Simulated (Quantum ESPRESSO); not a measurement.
# Projected density of states of magnetic SrCoO3

Where do the states of the two spins of SrCoO3 lie?

Method: PBE with U = 3.5 eV on Co d (ortho-atomic projectors); plane waves with GBRV 1.5 PBE potentials, no spin-orbit coupling, in Quantum ESPRESSO 7.5.

### Step 1. Starting point

It takes space group Pm-3m (No. 221, cubic). The conventional cell has a = 3.829 Å, b = 3.829 Å, c = 3.829 Å, α = 90.00°, β = 90.00°, γ = 90.00°. Nearest to Sr lie 12 O at 2.71 Å. Co has 6 O at 1.91 Å nearest. Nearest to O lie 2 Co at 1.91 Å and 4 Sr at 2.71 Å. Farther neighbours and most contacts between anions are not listed.

The cell comes from the Crystallography Open Database.

### Step 2. The magnetic state

This state came out lowest in a comparison of starts that is told elsewhere.

pw.in reads:

```
&CONTROL
  calculation = 'scf'
  prefix = 'pwscf'
  outdir = './tmp'
  pseudo_dir = './pseudo'
  disk_io = 'low'
/
&SYSTEM
  ibrav = 0
  celldm(1) = 8
  nat = 5
  ntyp = 3
  ecutwfc = 40
  ecutrho = 280
  nbnd = 37
  occupations = 'smearing'
  smearing = 'fd'
  degauss = 0.00734986
  nspin = 2
  starting_magnetization(1) = 0
  starting_magnetization(2) = 0.1765
  starting_magnetization(3) = 0
/
&ELECTRONS
  conv_thr = 1d-08
  electron_maxstep = 150
  mixing_beta = 0.3
  diago_david_ndim = 4
/
ATOMIC_SPECIES
Sr     87.6200 sr_pbe_v1.uspp.F.UPF
Co     58.9332 co_pbe_v1.2.uspp.F.UPF
O      15.9990 o_pbe_v1.2.uspp.F.UPF
CELL_PARAMETERS alat
   0.9044465448225    0.0000000000000    0.0000000000000
   0.0000000000000    0.9044465448225    0.0000000000000
   0.0000000000000    0.0000000000000    0.9044465448225
ATOMIC_POSITIONS crystal
Sr      0.0000000000    0.0000000000    0.0000000000
Co      0.5000000000    0.5000000000    0.5000000000
O       0.5000000000    0.5000000000    0.0000000000
O       0.0000000000    0.5000000000    0.5000000000
O       0.5000000000    0.0000000000    0.5000000000
K_POINTS automatic
6 6 6 0 0 0
HUBBARD {ortho-atomic}
U Co-3d 3.5000
```

The run is started by

```sh
$ OMP_NUM_THREADS=1 mpirun -n 2 pw.x -nk 2 -in pw.in > pw.out
```

What it wrote:

```text
Program PWSCF v.7.5 starts

     Message from routine setup:
     using ibrav=0 with symmetry is DISCOURAGED, use correct ibrav instead

     K-points division:     npool     =       2
     Subspace diagonalization in iterative solution of the eigenvalue problem:

     bravais-lattice index     =            0
     lattice parameter (alat)  =       8.0000  a.u.
     unit-cell volume          =     378.8076 (a.u.)^3
     number of atoms/cell      =            5
     number of atomic types    =            3
     number of electrons       =        45.00
     number of Kohn-Sham states=           37
     kinetic-energy cutoff     =      40.0000  Ry
     charge density cutoff     =     280.0000  Ry
     scf convergence threshold =      1.0E-08
     mixing beta               =       0.3000
     number of iterations used =            8  plain     mixing
     Exchange-correlation= SLA  PW   PBE  PBE
                           (   1   4   3   4   0   0   0)
     Hubbard projectors: ortho-atomic
     Hubbard parameters of DFT+U (Dudarev formulation) in eV:
     U(Co-3d) =  3.5000

     Internal variables: lda_plus_u =T, lda_plus_u_kind = 0

     Internal variables: orbital_resolved =F, hub_pot_fix =F, apply_U = F

     celldm(1)=   8.000000  celldm(2)=   0.000000  celldm(3)=   0.000000
     celldm(4)=   0.000000  celldm(5)=   0.000000  celldm(6)=   0.000000

     crystal axes: (cart. coord. in units of alat)
               a(1) = (   0.904447   0.000000   0.000000 )
               a(2) = (   0.000000   0.904447   0.000000 )
               a(3) = (   0.000000   0.000000   0.904447 )

     reciprocal axes: (cart. coord. in units 2 pi/alat)
               b(1) = (  1.105649  0.000000  0.000000 )
               b(2) = (  0.000000  1.105649  0.000000 )
               b(3) = (  0.000000  0.000000  1.105649 )

     PseudoPot. # 1 for Sr read from file:
     sr_pbe_v1.uspp.F.UPF
     Pseudo is Ultrasoft + core correction, Zval = 10.0

     PseudoPot. # 2 for Co read from file:
     co_pbe_v1.2.uspp.F.UPF
     Pseudo is Ultrasoft + core correction, Zval = 17.0

     PseudoPot. # 3 for O  read from file:
     o_pbe_v1.2.uspp.F.UPF
     Pseudo is Ultrasoft + core correction, Zval =  6.0

     atomic species   valence    mass     pseudopotential
     Sr               10.00    87.62000     Sr( 1.00)
     Co               17.00    58.93320     Co( 1.00)
     O                 6.00    15.99900     O ( 1.00)

     Starting magnetic structure
     atomic species   magnetization
     Sr              0.000
     Co              0.176
     O               0.000

     48 Sym. Ops., with inversion, found

   Cartesian axes

     site n.     atom                  positions (alat units)
         1        Sr     tau(   1) = (   0.0000000   0.0000000   0.0000000  )
         2        Co     tau(   2) = (   0.4522233   0.4522233   0.4522233  )
         3        O      tau(   3) = (   0.4522233   0.4522233   0.0000000  )
         4        O      tau(   4) = (   0.0000000   0.4522233   0.4522233  )
         5        O      tau(   5) = (   0.4522233   0.0000000   0.4522233  )

     number of k points=    20  Fermi-Dirac smearing, width (Ry)=  0.0073
                       cart. coord. in units 2pi/alat
        k(    1) = (   0.0000000   0.0000000   0.0000000), wk =   0.0046296
        k(    2) = (   0.0000000   0.0000000   0.1842748), wk =   0.0277778
        k(    3) = (   0.0000000   0.0000000   0.3685495), wk =   0.0277778
        k(    4) = (   0.0000000   0.0000000  -0.5528243), wk =   0.0138889
        k(    5) = (   0.0000000   0.1842748   0.1842748), wk =   0.0555556
        [... 15 further k-points ...]

     Dense  grid:    30047 G-vectors     FFT dimensions: (  40,  40,  40)

     Smooth grid:    13037 G-vectors     FFT dimensions: (  30,  30,  30)

     Check: negative core charge=   -0.000018
     Generating pointlists ...
     new r_m :   0.2638 (alat units)  2.1105 (a.u.) for type    1
     new r_m :   0.1865 (alat units)  1.4923 (a.u.) for type    2
     new r_m :   0.1865 (alat units)  1.4923 (a.u.) for type    3

     Initial potential from superposition of free atoms

     starting charge      43.9663, renormalised to      45.0000

     negative rho (up, down):  3.307E-02 3.308E-02

     STARTING HUBBARD OCCUPATIONS:

     =================== HUBBARD OCCUPATIONS ===================
     ------------------------ ATOM    2 ------------------------
     Tr[ns(  2)] (up, down, total) =   5.00000  2.00000  7.00000
     Atomic magnetic moment for atom   2 =   3.00000
     [... lines left out ...]
     Number of occupied Hubbard levels =    7.0000

     Atomic wfc used for Hubbard projectors are orthogonalized

     Starting wfcs are   38 randomized atomic wfcs

     Self-consistent Calculation

     iteration #  1     ecut=    40.00 Ry     beta= 0.30
     Davidson diagonalization with overlap
     ethr =  1.00E-02,  avg # of iterations =  4.0

     =================== HUBBARD OCCUPATIONS ===================
     ------------------------ ATOM    2 ------------------------
     Tr[ns(  2)] (up, down, total) =   4.81669  0.43699  5.25369
     Atomic magnetic moment for atom   2 =   4.37970
     [... lines left out ...]
     Number of occupied Hubbard levels =    5.2537

     negative rho (up, down):  3.284E-02 3.284E-02

     total energy              =    -464.32221888 Ry
     estimated scf accuracy    <       5.12777227 Ry

     total magnetization       =     4.74 Bohr mag/cell
     absolute magnetization    =     4.74 Bohr mag/cell

     iteration #  2     ecut=    40.00 Ry     beta= 0.30
     Davidson diagonalization with overlap
     ethr =  1.00E-02,  avg # of iterations =  2.0

     negative rho (up, down):  3.287E-02 3.287E-02

     total energy              =    -464.38104243 Ry
     estimated scf accuracy    <       8.10114465 Ry

     total magnetization       =     0.92 Bohr mag/cell
     absolute magnetization    =     0.92 Bohr mag/cell

     [... further iterations left out ...]

     iteration # 18     ecut=    40.00 Ry     beta= 0.30
     Davidson diagonalization with overlap
     ethr =  6.47E-11,  avg # of iterations =  1.9

     negative rho (up, down):  3.383E-02 3.372E-02

     total energy              =    -465.53473727 Ry
     estimated scf accuracy    <       0.00000002 Ry

     total magnetization       =     3.12 Bohr mag/cell
     absolute magnetization    =     3.24 Bohr mag/cell

     iteration # 19     ecut=    40.00 Ry     beta= 0.30
     Davidson diagonalization with overlap
     ethr =  5.43E-11,  avg # of iterations =  1.4

     negative rho (up, down):  3.383E-02 3.372E-02

     Magnetic moment per site  (integrated on atomic sphere of radius R)
     atom   1 (R=0.264)  charge=  7.5327  magn=  0.0103
     atom   2 (R=0.187)  charge= 13.9889  magn=  2.3604
     atom   3 (R=0.187)  charge=  5.2475  magn=  0.1792
     atom   4 (R=0.187)  charge=  5.2475  magn=  0.1792
     atom   5 (R=0.187)  charge=  5.2475  magn=  0.1792

     End of self-consistent calculation

     =================== HUBBARD OCCUPATIONS ===================
     ------------------------ ATOM    2 ------------------------
     Tr[ns(  2)] (up, down, total) =   4.72263  2.33249  7.05512
     Atomic magnetic moment for atom   2 =   2.39014
     [... lines left out ...]
     Number of occupied Hubbard levels =    7.0551

     [... lines left out ...]
     the Fermi energy is    10.5714 ev

!    total energy              =    -465.53473727 Ry
     estimated scf accuracy    <          3.4E-10 Ry
     smearing contrib. (-TS)   =      -0.00669499 Ry
     internal energy E=F+TS    =    -465.52804228 Ry

     The total energy is F=E-TS. E is the sum of the following terms:
     one-electron contribution =    -262.12405478 Ry
     hartree contribution      =     156.35411995 Ry
     xc contribution           =     -72.87810037 Ry
     ewald contribution        =    -287.05926041 Ry
     Hubbard energy            =       0.17925333 Ry

     total magnetization       =     3.12 Bohr mag/cell
     absolute magnetization    =     3.24 Bohr mag/cell

     convergence has been achieved in  19 iterations

=------------------------------------------------------------------------------=
   JOB DONE.
=------------------------------------------------------------------------------=
```

The job ended after 23 s (2 MPI ranks of Intel Xeon 6975P-C (Granite Rapids), shared host; peak memory 0.33 GiB; 47 s of CPU time).

Spin moment in the atom's sphere by atom:

```
atom  spin moment in the atom's sphere (μB)
 Sr1                                   0.01
 Co2                                   2.36
  O3                                   0.18
  O4                                   0.18
  O5                                   0.18
```

Numbers from this step:

```
smearing term TS       : 0.09109 eV
magnetization          : 3.121 μB
absolute magnetization : 3.239 μB
final state            : ferromagnetic
```

### Step 3. Projected density of states

projwfc.in reads:

```
&PROJWFC
  prefix = 'pwscf'
  outdir = './tmp'
  filpdos = 'pdos'
  ngauss = 0
  degauss = 0.01
  DeltaE = 0.05
  Emin = 1.57
  Emax = 15.57
/
```

The run is started by

```sh
$ OMP_NUM_THREADS=1 mpirun -n 2 projwfc.x -nk 2 -in projwfc.in > projwfc.out
```

What it wrote:

```text
[banner, memory and clock lines left out]
Program PROJWFC v.7.5 starts

     [... lines left out ...]
     IMPORTANT: XC functional enforced from input :
     Exchange-correlation= PBE
                           (   1   4   3   4   0   0   0)
     Any further DFT definition will be discarded
     Please, verify this is what you really want

     G-vector sticks info

     Check: negative core charge=   -0.000018

     negative rho (up, down):  3.383E-02 3.372E-02

     Gaussian broadening (read from input): ngauss,degauss=   0    0.010000

     Calling projwave ....

  Problem Sizes
  natomwfc =           38
  nbnd     =           37
  nkstot   =           40
  npwx     =         1647
  nkb      =           75

     Atomic states used for projection
     (read from pseudopotential files):

     state #   1: atom   1 (Sr ), wfc  1 (l=0 m= 1)
     state #   2: atom   1 (Sr ), wfc  2 (l=1 m= 1)
     state #   3: atom   1 (Sr ), wfc  2 (l=1 m= 2)
     state #   4: atom   1 (Sr ), wfc  2 (l=1 m= 3)
     state #   5: atom   1 (Sr ), wfc  3 (l=2 m= 1)
     state #   6: atom   1 (Sr ), wfc  3 (l=2 m= 2)
     state #   7: atom   1 (Sr ), wfc  3 (l=2 m= 3)
     state #   8: atom   1 (Sr ), wfc  3 (l=2 m= 4)
     state #   9: atom   1 (Sr ), wfc  3 (l=2 m= 5)
     state #  10: atom   1 (Sr ), wfc  4 (l=0 m= 1)
     state #  11: atom   1 (Sr ), wfc  5 (l=1 m= 1)
     state #  12: atom   1 (Sr ), wfc  5 (l=1 m= 2)
     state #  13: atom   1 (Sr ), wfc  5 (l=1 m= 3)
     state #  14: atom   2 (Co ), wfc  1 (l=0 m= 1)
     state #  15: atom   2 (Co ), wfc  2 (l=1 m= 1)
     state #  16: atom   2 (Co ), wfc  2 (l=1 m= 2)
     state #  17: atom   2 (Co ), wfc  2 (l=1 m= 3)
     state #  18: atom   2 (Co ), wfc  3 (l=2 m= 1)
     state #  19: atom   2 (Co ), wfc  3 (l=2 m= 2)
     state #  20: atom   2 (Co ), wfc  3 (l=2 m= 3)
     state #  21: atom   2 (Co ), wfc  3 (l=2 m= 4)
     state #  22: atom   2 (Co ), wfc  3 (l=2 m= 5)
     state #  23: atom   2 (Co ), wfc  4 (l=0 m= 1)
     state #  24: atom   2 (Co ), wfc  5 (l=1 m= 1)
     state #  25: atom   2 (Co ), wfc  5 (l=1 m= 2)
     state #  26: atom   2 (Co ), wfc  5 (l=1 m= 3)
     state #  27: atom   3 (O  ), wfc  1 (l=0 m= 1)
     state #  28: atom   3 (O  ), wfc  2 (l=1 m= 1)
     state #  29: atom   3 (O  ), wfc  2 (l=1 m= 2)
     state #  30: atom   3 (O  ), wfc  2 (l=1 m= 3)
     state #  31: atom   4 (O  ), wfc  1 (l=0 m= 1)
     state #  32: atom   4 (O  ), wfc  2 (l=1 m= 1)
     state #  33: atom   4 (O  ), wfc  2 (l=1 m= 2)
     state #  34: atom   4 (O  ), wfc  2 (l=1 m= 3)
     state #  35: atom   5 (O  ), wfc  1 (l=0 m= 1)
     state #  36: atom   5 (O  ), wfc  2 (l=1 m= 1)
     state #  37: atom   5 (O  ), wfc  2 (l=1 m= 2)
     state #  38: atom   5 (O  ), wfc  2 (l=1 m= 3)

 [... projections of the bands left out ...]

Lowdin Charges:

     Atom #   1: total charge =   9.5827, s =  2.0234, p =  6.4322, d =  1.1271,
                 spin up      =   4.8020, s =  1.0123,
                 spin up      =   4.8020, p =  3.2187, pz=  1.0729, px=  1.0729, py=  1.0729,
                 spin up      =   4.8020, d =  0.5710, dz2=  0.1142, dxz=  0.1142, dyz=  0.1142, dx2-y2=  0.1142, dxy=  0.1142,
                 spin down    =   4.7806, s =  1.0111,
                 spin down    =   4.7806, p =  3.2134, pz=  1.0711, px=  1.0711, py=  1.0711,
                 spin down    =   4.7806, d =  0.5561, dz2=  0.1067, dxz=  0.1143, dyz=  0.1143, dx2-y2=  0.1067, dxy=  0.1143,
                 polarization =   0.0214, s =  0.0012, p =  0.0053, d =  0.0148,
     Atom #   2: total charge =  16.4737, s =  2.2847, p =  7.1339, d =  7.0551,
                 spin up      =   9.4419, s =  1.1501,
                 spin up      =   9.4419, p =  3.5692, pz=  1.1897, px=  1.1897, py=  1.1897,
                 spin up      =   9.4419, d =  4.7226, dz2=  0.8640, dxz=  0.9982, dyz=  0.9982, dx2-y2=  0.8640, dxy=  0.9982,
                 spin down    =   7.0318, s =  1.1346,
                 spin down    =   7.0318, p =  3.5647, pz=  1.1882, px=  1.1882, py=  1.1882,
                 spin down    =   7.0318, d =  2.3325, dz2=  0.3011, dxz=  0.5767, dyz=  0.5767, dx2-y2=  0.3011, dxy=  0.5767,
                 polarization =   2.4101, s =  0.0155, p =  0.0045, d =  2.3901,
     Atom #   3: total charge =   6.2946, s =  1.6010, p =  4.6936, d =  0.0000,
                 spin up      =   3.2622, s =  0.8113,
                 spin up      =   3.2622, p =  2.4509, pz=  0.6652, px=  0.8929, py=  0.8929,
                 spin up      =   3.2622, d =  0.0000, dz2=  0.0000, dxz=  0.0000, dyz=  0.0000, dx2-y2=  0.0000, dxy=  0.0000,
                 spin down    =   3.0324, s =  0.7897,
                 spin down    =   3.0324, p =  2.2427, pz=  0.7065, px=  0.7681, py=  0.7681,
                 spin down    =   3.0324, d =  0.0000, dz2=  0.0000, dxz=  0.0000, dyz=  0.0000, dx2-y2=  0.0000, dxy=  0.0000,
                 polarization =   0.2298, s =  0.0215, p =  0.2083, d =  0.0000,
     Atom #   4: total charge =   6.2946, s =  1.6010, p =  4.6936, d =  0.0000,
                 spin up      =   3.2622, s =  0.8113,
                 spin up      =   3.2622, p =  2.4509, pz=  0.8929, px=  0.6652, py=  0.8929,
                 spin up      =   3.2622, d =  0.0000, dz2=  0.0000, dxz=  0.0000, dyz=  0.0000, dx2-y2=  0.0000, dxy=  0.0000,
                 spin down    =   3.0324, s =  0.7897,
                 spin down    =   3.0324, p =  2.2427, pz=  0.7681, px=  0.7065, py=  0.7681,
                 spin down    =   3.0324, d =  0.0000, dz2=  0.0000, dxz=  0.0000, dyz=  0.0000, dx2-y2=  0.0000, dxy=  0.0000,
                 polarization =   0.2298, s =  0.0215, p =  0.2083, d =  0.0000,
     Atom #   5: total charge =   6.2946, s =  1.6010, p =  4.6936, d =  0.0000,
                 spin up      =   3.2622, s =  0.8113,
                 spin up      =   3.2622, p =  2.4509, pz=  0.8929, px=  0.8929, py=  0.6652,
                 spin up      =   3.2622, d =  0.0000, dz2=  0.0000, dxz=  0.0000, dyz=  0.0000, dx2-y2=  0.0000, dxy=  0.0000,
                 spin down    =   3.0324, s =  0.7897,
                 spin down    =   3.0324, p =  2.2427, pz=  0.7681, px=  0.7681, py=  0.7065,
                 spin down    =   3.0324, d =  0.0000, dz2=  0.0000, dxz=  0.0000, dyz=  0.0000, dx2-y2=  0.0000, dxy=  0.0000,
                 polarization =   0.2298, s =  0.0215, p =  0.2083, d =  0.0000,
     Spilling Parameter:   0.0013
```

The job ended after 1.7 s (2 MPI ranks; peak memory 0.09 GiB; 3.1 s of CPU time).

The density of states has structure finer than the step of the table below, so its rows give means over 0.5 eV, whole bins alone (the curve runs from -9.00 to 5.05 eV). Peaks (eV: height): up -6.05: 4.54, -2.50: 3.34, -2.05: 4.69, -1.65: 3.92; down -4.20: 4.54, -1.35: 4.2, -0.40: 3.47, 0.20: 4.97; Sr1 p up -6.10: 0.0214, -2.05: 0.112; Sr1 p down -4.10: 0.0328, -3.45: 0.031, -1.30: 0.044, 0.40: 0.0202; Co2 d up -7.20: 1.2, -6.75: 1.86, -6.00: 3.51, -2.50: 0.696.

Gaussian broadening of 0.136 eV on the SCF mesh. Density of states against energy, zero at the Fermi level; means over each step; 7 of 8 lines; values in states/eV/cell:

```
energy (eV)      up     down  Sr1 p up  Sr1 p down  Co2 d up  Co2 d down  O3 p up
       -8.0       0        0         0           0         0           0        0
       -7.5   0.274        0    8.2e-4           0     0.170           0   0.0310
       -7.0    1.67  0.00698   0.00406           0      1.00      5.4e-6    0.193
       -6.5    2.29    0.134    0.0108      1.5e-4      1.37     0.00175    0.247
       -6.0    3.86    0.518    0.0149     0.00113      2.96      0.0375    0.244
       -5.5    1.97    0.810   0.00157     0.00337      1.44      0.0972    0.138
       -5.0   0.846    0.652   0.00178     0.00323     0.186       0.116    0.167
       -4.5   0.390     3.01    3.1e-4      0.0189    0.0238       0.826   0.0954
       -4.0   0.660     2.88    5.4e-5      0.0290     0.164       0.553    0.127
       -3.5   0.408     1.70    1.5e-4      0.0227     0.121       0.561   0.0737
       -3.0   0.657     1.16   0.00442     0.00921     0.178       0.444    0.121
       -2.5    2.60    0.598    0.0316     0.00372     0.499       0.187    0.569
       -2.0    3.83     1.16    0.0772      0.0165     0.564       0.270    0.950
       -1.5    3.20     2.61    0.0104      0.0338     0.268       0.340    0.903
       -1.0    2.02     1.53   0.00727      0.0115    0.0685       0.100    0.626
       -0.5    1.33     2.37   0.00256     0.00640     0.231       0.653    0.340
        0.0   0.330     2.44    8.1e-4     0.00797    0.0820        1.38   0.0751
        0.5   0.397     2.42    5.0e-4      0.0132     0.111        1.50   0.0848
        1.0   0.606    0.282    8.3e-4      1.8e-4     0.170       0.252    0.137
        1.5   0.486    0.614    4.4e-4      5.4e-4     0.140       0.510    0.110
        2.0   0.163    0.637         0      1.2e-4    0.0470       0.457   0.0382
        2.5  3.6e-4    0.608         0      1.7e-4    1.0e-4       0.419   7.8e-5
        3.0       0    0.520         0      1.7e-4         0       0.333        0
        3.5       0    0.586         0      2.4e-4         0       0.351        0
        4.0       0    0.564         0      2.6e-4         0       0.328        0
        4.5       0    0.190         0      4.9e-6         0       0.107        0
```

### Step 4. Outcome

| Item | Value |
| --- | --- |
| state | ferromagnetic |
| largest moment in a sphere | 2.36 μB |

What this shows: Distinct peaks of the density of states (up) stand at -6.75, -6.05, -2.50, -2.05 and -1.65 eV; the one at -2.05 eV is strongest. These are Kohn–Sham states without spin–orbit coupling, on the mesh of the self-consistent run. Energies are free energies at an electronic temperature of 1160 K, which lowers moments and differences where the moments are itinerant. The smearing term is large for its width, so states at the Fermi level are partly filled: at this level the cell is a metal or has a gap of a few widths at most. Degenerate orbitals of a corrected shell are partly filled. Whether a state of lower symmetry lies under this one was not tested; under a U it often does.

[Logs and program files are shortened in this print: banners, set-up blocks, solver, clock and traceback lines can be left out without a mark of their own.]

[Logs are printed without paths, hosts, clocks, repeated set-up lines and the standing remarks that a program may print on its own settings, such as how far it seeks lower states.]

[Hosts, paths, dates, database ids (printed as entryN), source tags and the programs' standing remarks are cut or masked in the printed files.]

[Where a cell is said to come from a database of computed structures, the database is the Materials Project.]
